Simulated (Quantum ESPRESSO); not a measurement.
Entries from a set of simulations; values are calculated unless marked as measured. Some values are withheld and marked by numbers in brackets.

```xyz
3
Lattice="4.051 0.000 0.000 0.000 4.051 0.000 0.000 0.000 17.662" Properties=species:S:1:pos:R:3 subject="Bands by layer and vacuum level of monolayer MgCl2, strain +3 %" method="DFT, PBEsol, plane waves, ultrasoft GBRV pseudopotentials, scalar-relativistic" program="Quantum ESPRESSO 7.5" settings_of_one_run="cutoff 544.2 eV, 6×6×1 k-mesh, fd occupations, smearing width 0.02 eV, gbrv-pbesol-1.5, 20 bands, photon energies (21.2, 40.8, 1486.7, 5414.7, 9251.7) eV, gaussian fwhm 0.15 eV, lorentzian fwhm at zero 0.05 eV, sample temperature 77 K, light unpolarised, analyser angle 54.7 deg from the beam (unpolarised) or the polarisation (linear), emission gaussian fwhm 0.3 eV, emission angle 45 deg from the normal, DOS method Gaussian" notes="The affinity uses the Kohn–Sham gap, which is too small, so the true affinity is lower and the true ionisation potential usually higher." ionisation_potential="[1]" electron_affinity_kohn_sham="[2]"
Cl    0.000    2.026   10.067
Mg    2.026    2.026    8.831
Cl    2.026    0.000    7.595
```

Fill in the bracketed values.

[1] ionisation potential (MgCl2): 8.04 eV. The valence top of monolayer MgCl2, strain +3 % lies 8.04 eV below the vacuum and the lowest empty level 2.82 eV.
[2] electron affinity (Kohn–Sham) (MgCl2): 2.82 eV. The valence top of monolayer MgCl2, strain +3 % lies 8.04 eV below the vacuum and the lowest empty level 2.82 eV.

Wall times in the study that this comes from, which may hold more runs than are used here (MgCl2, 3 atoms, cutoff 544.2 eV), on shared hosts:

| program | run | level | k-mesh | hardware | wall time |
| --- | --- | --- | --- | --- | --- |
| Quantum ESPRESSO's pw.x | relaxation of atoms | PBEsol+D3(BJ) | 6×6×1 | 4 MPI ranks of Intel Xeon at 2.70GHz | 2.9 min |
| Quantum ESPRESSO's pw.x | SCF | PBEsol | 6×6×1 | 4 MPI ranks of Intel Xeon at 2.70GHz | 35 s |
| Quantum ESPRESSO's pp.x and average.x | post-processing | PBEsol | 6×6×1 | 1 thread of Intel Xeon at 2.70GHz | 5 s |
| Quantum ESPRESSO's projwfc.x | projections | PBEsol | 6×6×1 | 4 MPI ranks of Intel Xeon at 2.70GHz | 2.1 s |
| Quantum ESPRESSO's pw.x | bands at fixed density | PBEsol | – | 4 MPI ranks of Intel Xeon at 2.70GHz | 39 s |

Each time is that of one step. Some steps read the files of earlier runs, which need not all be listed here.

[Logs are printed without paths, hosts, clocks, repeated set-up lines and the standing remarks that a program may print on its own settings, such as how far it seeks lower states.]

[Hosts, paths, dates, database ids (printed as entryN), source tags and the programs' standing remarks are cut or masked in the printed files.]

[Maps of the electrostatic potential energy from the unnamed code leave out the sawtooth potential of an applied field or a dipole correction, so their vacuum need not be flat; work functions include it.]
